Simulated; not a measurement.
# SiC (P6_3mc): V_C (site 1), q = +2, part 2 of 2

Wanted: the geometry of V_C (site 1) at charge +2 in SiC (P6_3mc), and the states that it brings. We take a cell of 108 host atoms with 1 C taken out.

Plane-wave PAW DFT, r2SCAN and HSE06; relaxation and single points of a defect supercell at fixed charge in a uniform background.

So far: The structure; Geometry, r2SCAN.

In doubt: a hybrid run on one k-point, which bears on gaps, levels and energies.

**3. Relaxation, HSE06**

Level of this step: plane-wave PAW DFT, HSE06; relaxation of all atoms of a supercell at fixed charge in a uniform background; PAW set soft_1.

A change of functional changes the forces, most of all where a carrier localises, so the structure is relaxed again under HSE06.

qp2.hrelax/input.yaml

```yaml
crystal:
  checkpoint: "../qp2.relax.run"
  host: checkpoint
total_charge: 2
basis:
  ecutwfc: 420
  xc_grid: 2
hamiltonian:
  xc: hse06
  pseudopotentials: { kind: paw, paw: { folder: soft_1 } }
kpoints:
  mp_grid: { grid: [1, 1, 1], shift: [0.25, 0.25, 0.25] }
scf:
  occupations: { method: fixed }
  max_iter: 80
output:
  forces: true
  charged_corrections:
    epsilon: [7.09, 7.09, 7.35]
    static_epsilon: [10.43, 10.43, 10.95]
    defect_position: [0.555556, 0.444444, 0.541529]
relax:
  f_tol: 0.03
  max_steps: 40
  escape_saddle: false
checkpoint:
  write: "../qp2.hrelax.run"
  compress: false
  write_wavefunctions: true
  write_every: 100000
```

The run is started by

```bash
dft run input.yaml --threads 8 --pin off --max-ram 18841MiB --backend cpu --events-out ev --progress --plain --runs-dir out
```

Numbers of over 12 decimals in the logs are rounded to 6 here.

Output:

```text
[...]
Warning: kpoints.mp_grid.shift: disabling space-group detection — at a shift other than 0 and half a step a hybrid functional's run that is held to the crystal's symmetry can end above its lowest state, and by default nothing tells of it, so the full k-mesh [...]
crystal.checkpoint: the structure is that of <dir>, a `relax` run, at its step 5: its result, under r2scan at a charge of 2 e; 107 atoms read, 0 with a starting moment; this deck's functional is hse06; no density is read with it (checkpoint.read); [...]
exact exchange: scf.exx.singularity resolves to wigner_seitz, which cuts the screened interaction at the faces of the exchange supercell's Wigner-Seitz cell, so that each pair interacts once, at the shortest of its separations (the periodic images that this [...]
[...]
davidson cushion auto → on  (no smearing: the cushion is to keep the highest requested band from converging to the state above it; pin scf.eigensolver.cushion to override)
Crystal: 107 atoms, lattice volume = 1116.095 Å³
Basis set: ecut = 420 eV, 21747 PW (Γ), exchange–correlation on 128×128×216 points (8 copies of the dense FFT grid, shifted against one another)
Bands: 320, of which v1, the nominal top of the filled ones, is band 213 counted from 1 (212 counted from 0)
Symmetry: 1 space group operations
k-points: 1
[...]
SCF iter   1: F=—  HF=-47759.672188 eV  |F-HF|=—  |Δ(HF+E_count)|=         —  Δρ=1.40e-1  dr2=2.72e2  ethr=1.00e-1  ⟨swp⟩=6.0  Hψ=1266  notcnv=0
[...]
SCF iter  15: F=-47677.003752 eV  HF=-47677.003752 eV  |F-HF|=6.18e-9  |Δ(HF+E_count)|=   2.20e-8  Δρ=1.01e-6  dr2=1.38e-8  ethr=5.72e-11  ⟨swp⟩=5.0  Hψ=856  notcnv=0
SCF 1 converged in 15 iterations: F = -47677.003752 eV  dr2 = 1.38e-8
[...]
Exchange kernel: α = 0.2500, screened, ω = 0.2079 Å⁻¹, Wigner–Seitz truncation, v(0) = 889.3180 eV·Å³, q-mesh 1×1×1, nearest image of the exchange supercell L = 9.24 Å, pair-density grid 40×40×72, without the augmentation charges, whose exchange is taken in [...]
Frozen-core exchange: fock
[...]
SCF iter   9: F=-47711.091667 eV  HF=-47711.091667 eV  |F-HF|=3.14e-7  |Δ(HF+E_count)|=   2.34e-5  Δρ=1.55e-5  dr2=1.14e-5  ethr=3.05e-8  ⟨swp⟩=5.0  Hψ=790  notcnv=0
SCF 2 stopped early in 9 iterations: F = -47711.091667 eV  dr2 = 1.14e-5
  Residual-converged pass: ⟨swp⟩=4.0  Hψ=887  notcnv=0  max |occ|·‖R‖ = 4.3e-6 eV (tolerance 6.7e-6 eV)  dr2=1.15e-5  dr2_onsite=9.32e-8  max |Δocc| = 0.0e0
hybrid outer 1: dexx = +1.448e-1 eV, tail = 4.57e-5 eV
SCF iter   1: F=—  HF=-47711.090879 eV  |F-HF|=—  |Δ(HF+E_count)|=         —  Δρ=1.69e-5  dr2=3.54e-6  ethr=5.36e-8  ⟨swp⟩=9.0  Hψ=846  notcnv=0
[...]
SCF iter   3: F=-47711.090879 eV  HF=-47711.090879 eV  |F-HF|=1.17e-9  |Δ(HF+E_count)|=   4.06e-8  Δρ=2.26e-6  dr2=5.89e-8  ethr=6.15e-11  ⟨swp⟩=4.0  Hψ=838  notcnv=0
SCF 3 converged in 3 iterations: F = -47711.090879 eV  dr2 = 5.89e-8
[...]
hybrid outer 2: dexx = +3.709e-7 eV, tail = 1.22e-7 eV, Δε = 5.80e-4 eV (about 3.92e-5 eV left of the loop's levels), ΔF = 1.40e-3 eV/Å (tail 4.59e-4)
relax step   1: F+E_penalty+E_count = -47711.09087904 eV  Δ(F+E_penalty+E_count) = +0.000e0 eV  max|allowed force component| = 1.095e-1 eV/Å  Δτ_max = 0.0000 Å  (27 SCF iters, accepted)
[...]
relax step   2: F+E_penalty+E_count = -47711.09183327 eV  Δ(F+E_penalty+E_count) = -9.542e-4 eV  max|allowed force component| = 3.507e-2 eV/Å  Δτ_max = 0.0094 Å  (10 SCF iters, accepted)
[...]
relax step   3: F+E_penalty+E_count = -47711.09207989 eV  Δ(F+E_penalty+E_count) = -2.466e-4 eV  max|allowed force component| = 1.274e-2 eV/Å  Δτ_max = 0.0019 Å  (10 SCF iters, accepted)
hybrid SCF converged: 2 outer / 10 inner (+0 warm-up), last move |dexx| = 1.98e-9 eV, tail = 2.82e-8 eV
Stability not checked: this state was not tested for a lower state beside it, because the functional holds exact exchange (a hybrid, or Hartree-Fock), whose exchange loop this test does not read (fock_operator; see scf.lower_state_search)
Free energy (F): -47711.092080 eV
[...]
Internal energy: -47711.092080 eV  (E = F + TS)
E sigma→0 (E₀):  -47711.092080 eV
Fermi energy:    8.540374 eV
[...]
--- Forces (eV/Å), atoms counted from 1 ---
  atom   1  Si    -0.00037267     0.00005613    -0.00190502
  atom   2  Si     0.00102009    -0.00051463    -0.00185329
  [... 8 atoms left out ...]
  atom  11  C     -0.00221216     0.00305182     0.00040189
  [... 11 atoms left out ...]
  atom  23  C      0.00557006    -0.00296268     0.00019775
  [... 21 atoms left out ...]
  atom  45  C     -0.00013683     0.01246462    -0.00641638
  [... 1 atom left out ...]
  atom  47  C      0.00132799    -0.00156629     0.00152163
  [... 3 atoms left out ...]
  atom  51  Si     0.00017191     0.00107344     0.01273713
  [... 1 atom left out ...]
  atom  53  Si     0.00011503     0.00157733    -0.00303663
  [... 3 atoms left out ...]
  atom  57  C      0.01111284    -0.00714404    -0.00658635
  [... 30 atoms left out ...]
  atom  88  Si    -0.00864240     0.00593218     0.00040675
  [... 5 atoms left out ...]
  atom  94  C      0.00386387    -0.00188609     0.00098182
  [... 5 atoms left out ...]
  atom 100  Si     0.00010864    -0.00778700     0.00028091
  [... 7 atoms left out ...]
  max |Σ_I F_I| component: 8.40e-5 eV/Å
[...]
--- Band table (eV) ---
[...]
guard bands above this table: 30 of the run's 320 bands. The solve was not asked for them (output.publish_guard_bands: true or output.eigenvalues: true publishes all)
--- Relaxed structure (3 steps of the walk, 3 accepted, 0 SCFs on fresh bases) ---
  F+E_penalty+E_count = -47711.09207989 eV   max|allowed force component| = 1.274e-2 eV/Å
  atoms:
    - { symbol: Si, position: [0.110886, 0.221933, 0.833631] }
    - { symbol: Si, position: [0.221280, 0.109893, 0.331822] }
    [... 8 atoms left out ...]
    - { symbol: C, position: [0.222811, 0.112121, 0.541733] }
    [... 11 atoms left out ...]
    - { symbol: C, position: [0.224307, 0.446617, 0.542150] }
    [... 21 atoms left out ...]
    - { symbol: C, position: [0.443706, 0.221221, 0.706885] }
    [... 1 atom left out ...]
    - { symbol: C, position: [0.553693, 0.112037, 0.541999] }
    [... 3 atoms left out ...]
    - { symbol: Si, position: [0.555795, 0.444432, 0.677246] }
    [... 1 atom left out ...]
    - { symbol: Si, position: [0.318279, 0.326552, 0.496131] }
    [... 3 atoms left out ...]
    - { symbol: C, position: [0.444392, 0.555980, 0.707054] }
    [... 30 atoms left out ...]
    - { symbol: Si, position: [0.671842, 0.328576, 0.496982] }
    [... 5 atoms left out ...]
    - { symbol: C, position: [0.888401, 0.446744, 0.542020] }
    [... 5 atoms left out ...]
    - { symbol: Si, position: [0.673694, 0.681987, 0.496115] }
    [... 7 atoms left out ...]
```

The job ended after 8.4 min (8 threads of Arm Neoverse V2, shared host; peak memory 3.4 GiB).

The steps of the relaxation:

| step | energy less that of the first step (eV) | largest force component (eV/Å) |
| --- | --- | --- |
| 1 | 0.0000 | 0.1095 |
| 2 | -0.0010 | 0.0351 |
| 3 | -0.0012 | 0.0127 |

The atoms that moved most (Å):

| atom | dx | dy | dz | length |
| --- | --- | --- | --- | --- |
| Si51 | 0.000 | 0.000 | 0.010 | 0.010 |

The largest force component ends at 0.0127 eV/Å, within the tolerance of 0.03 eV/Å. The energy fell by 0.00 eV.

Neighbours of the ideal centre at the end:

| atom | distance (Å) |
| --- | --- |
| Si88 | 1.975 |
| Si53 | 2.018 |
| Si100 | 2.020 |
| Si51 | 2.050 |
| C47 | 3.062 |
| C94 | 3.064 |
| C23 | 3.070 |
| C57 | 3.070 |
| C45 | 3.071 |
| C11 | 3.071 |
| C70 | 3.072 |
| C92 | 3.072 |
| C106 | 3.074 |
| C91 | 3.074 |
| C56 | 3.086 |
| C103 | 3.087 |

**4. Single point on the relaxed structure**

This run also reports how far each state near the gap is spread.

qp2.hybq/input.yaml

```yaml
crystal:
  checkpoint: "../qp2.hrelax.run"
  host: checkpoint
total_charge: 2
basis:
  ecutwfc: 420
  xc_grid: 2
hamiltonian:
  xc: hse06
  pseudopotentials: { kind: paw, paw: { folder: soft_1 } }
kpoints:
  mp_grid: { grid: [1, 1, 1], shift: [0.25, 0.25, 0.25] }
scf:
  occupations: { method: fixed }
  max_iter: 80
output:
  forces: true
  charged_corrections:
    epsilon: [7.09, 7.09, 7.35]
    static_epsilon: [10.43, 10.43, 10.95]
    defect_position: [0.555556, 0.444444, 0.541529]
  eigenvalues: true
  eigenstates: { localisation: true }
  populations: true
checkpoint:
  read: "../qp2.hrelax.run"
  write: "../qp2.hybq.run"
  compress: false
  write_wavefunctions: false
  write_every: 100000
```

Output:

```text
[...]
Crystal: 107 atoms, lattice volume = 1116.095 Å³
Basis set: ecut = 420 eV, 21747 PW (Γ), exchange–correlation on 128×128×216 points (8 copies of the dense FFT grid, shifted against one another)
Bands: 320, of which v1, the nominal top of the filled ones, is band 213 counted from 1 (212 counted from 0)
Symmetry: 1 space group operations
k-points: 1
[...]
Stability of the state it starts from, as read at its close in the unpolarized treatment: not read, because the functional holds exact exchange (a hybrid, or Hartree-Fock), whose exchange loop this test does not read (fock_operator)
[...]
Frozen-core exchange: fock
[...]
SCF iter   2: F=-47711.092080 eV  HF=-47711.092080 eV  |F-HF|=4.75e-8  |Δ(HF+E_count)|=   5.09e-9  Δρ=6.16e-7  dr2=4.88e-8  ethr=4.19e-12  ⟨swp⟩=5.0  Hψ=1016  notcnv=0
SCF 1 converged in 2 iterations: F = -47711.092080 eV  dr2 = 4.88e-8
[...]
atom  88  Si    -0.00865633     0.00594640     0.00042327
  [... 5 atoms left out ...]
  atom  94  C      0.00388075    -0.00188008     0.00097961
  [... 5 atoms left out ...]
  atom 100  Si     0.00011558    -0.00780116     0.00030096
[...]
max |Σ_I F_I| component: 2.13e-5 eV/Å
[...]
F Makov-Payne    = n/a  (the rows are of the electrons' constant alone; dft place-levels tells what screens the charge)
[...]
--- Band table (eV) ---
[...]
--- Löwdin populations: 107 sites ---
  site symbol       q [e]
     0     Si      2.9444
     1     Si      2.9450
[...]
10      C      4.9400
[...]
22      C      4.9167
[...]
44      C      4.9208
  [... 1 atom left out ...]
    46      C      4.9167
[...]
50     Si      3.0793
  [... 1 atom left out ...]
    52     Si      3.0770
[...]
56      C      4.9217
  [... 30 atoms left out ...]
    87     Si      3.1446
  [... 5 atoms left out ...]
    93      C      4.9164
  [... 5 atoms left out ...]
    99     Si      3.0801
  [... 7 atoms left out ...]
  spilling = 0.009940 (of n_electrons = 426.000000)
[key lines of the parts left out:]
Free energy (F): -47711.092080 eV
Fermi energy:    8.540371 eV
```

It took 2.3 min on 8 threads; peak memory 3.8 GiB; 17 min of CPU time.

In the SCF lines HF is the Harris–Foulkes energy and dr2 the Hartree energy of the density residual, in eV; the loop may stop once dr2 is under the threshold and the program's other checks hold. Hψ counts applications of the Hamiltonian.

From eigenstates.tsv, first k-point; energies on the run's zero. The participation number counts the atoms that a state is spread over, of 107; bands count from 0.

| spin | band | energy (eV) | occupation | participation | largest share on | share |
| --- | --- | --- | --- | --- | --- | --- |
| both | 207 | 8.086 | 2.00 | 63.6 | C48 | 0.04 |
| both | 208 | 8.181 | 2.00 | 62.9 | C22 | 0.04 |
| both | 209 | 8.276 | 2.00 | 69.0 | C95 | 0.04 |
| both | 210 | 8.343 | 2.00 | 66.1 | C83 | 0.03 |
| both | 211 | 8.401 | 2.00 | 61.2 | C71 | 0.04 |
| both | 212 | 8.540 | 2.00 | 63.9 | C36 | 0.03 |
| both | 213 | 11.131 | 0.00 | 9.8 | Si53 | 0.21 |
| both | 214 | 11.582 | 0.00 | 16.0 | Si51 | 0.14 |
| both | 215 | 11.625 | 0.00 | 12.5 | Si88 | 0.19 |
| both | 216 | 12.333 | 0.00 | 83.8 | Si51 | 0.03 |
| both | 217 | 12.388 | 0.00 | 94.4 | Si88 | 0.03 |

Under HSE06 at one point at (¼, ¼, ¼), the highest filled state is spread over 64 of 107 atoms, and the lowest empty one, 2.59 eV above it, is spread over 10 of 107 atoms.

Löwdin populations of the atoms near the centre, and their excess over far atoms of the same element, which can also hold differences between inequivalent host sites (the log counts sites from 0):

| atom | distance from the centre (Å) | electrons | excess |
| --- | --- | --- | --- |
| Si88 | 1.98 | 3.145 | 0.191 |
| Si53 | 2.02 | 3.077 | 0.124 |
| Si100 | 2.02 | 3.080 | 0.127 |
| Si51 | 2.05 | 3.079 | 0.126 |
| C47 | 3.06 | 4.917 | -0.027 |
| C94 | 3.06 | 4.916 | -0.027 |
| C23 | 3.07 | 4.917 | -0.027 |
| C57 | 3.07 | 4.922 | -0.022 |

**5. What came out**

```
charge                                                                 : +2
total moment                                                           : none, the run has no spin polarisation
energy gained in the first finished relaxation of this state as set up : 4.05 eV, from the randomly displaced start
largest displacement from the ideal sites (HSE06)                      : 0.16 Å, counted against the far atoms
atoms nearest to the centre (HSE06)                                    : Si 1.98, Si 2.02, Si 2.02, Si 2.05, C 3.06, C 3.06, C 3.07, C 3.07, C 3.07, C 3.07, C 3.07, C 3.07, C 3.07, C 3.07 Å
highest filled state at the first k-point                              : spread over 64 of 107 atoms
lowest empty state at the first k-point                                : 2.59 eV above it, spread over 10 of 107 atoms
```

**Reading.** At charge +2 the cell relaxes by 4.05 eV from its start (a figure that depends in part on that start) in its first finished relaxation; after the last one (HSE06) atoms stand up to 0.16 Å from the ideal sites; at the first k-point the highest filled state is spread over 64 of 107 atoms and the lowest empty one lies 2.59 eV above it. The energy fell by 4.047 eV from the randomly displaced start; against the sites as typed, Si51 ends farthest off, by 0.15 Å, once the mean shift is taken out. Under HSE06, from the first step to the last the energy fell by 0.001 eV, and the largest move was 0.010 Å (Si51). Keep in mind: one k-point off the zone centre stands for the whole zone.

[Logs are printed without paths, hosts, clocks, repeated set-up lines and the standing remarks that a program may print on its own settings, such as how far it seeks lower states.]

[Hosts, paths, dates, database ids (printed as entryN), source tags and the programs' standing remarks are cut or masked in the printed files.]

[A defect's name tells the site on which it was built; relaxed atoms can leave that site.]

[For some hosts the program warned that the k-mesh of the response run may be too coarse for force constants and the static dielectric constant; such warnings are not shown here.]
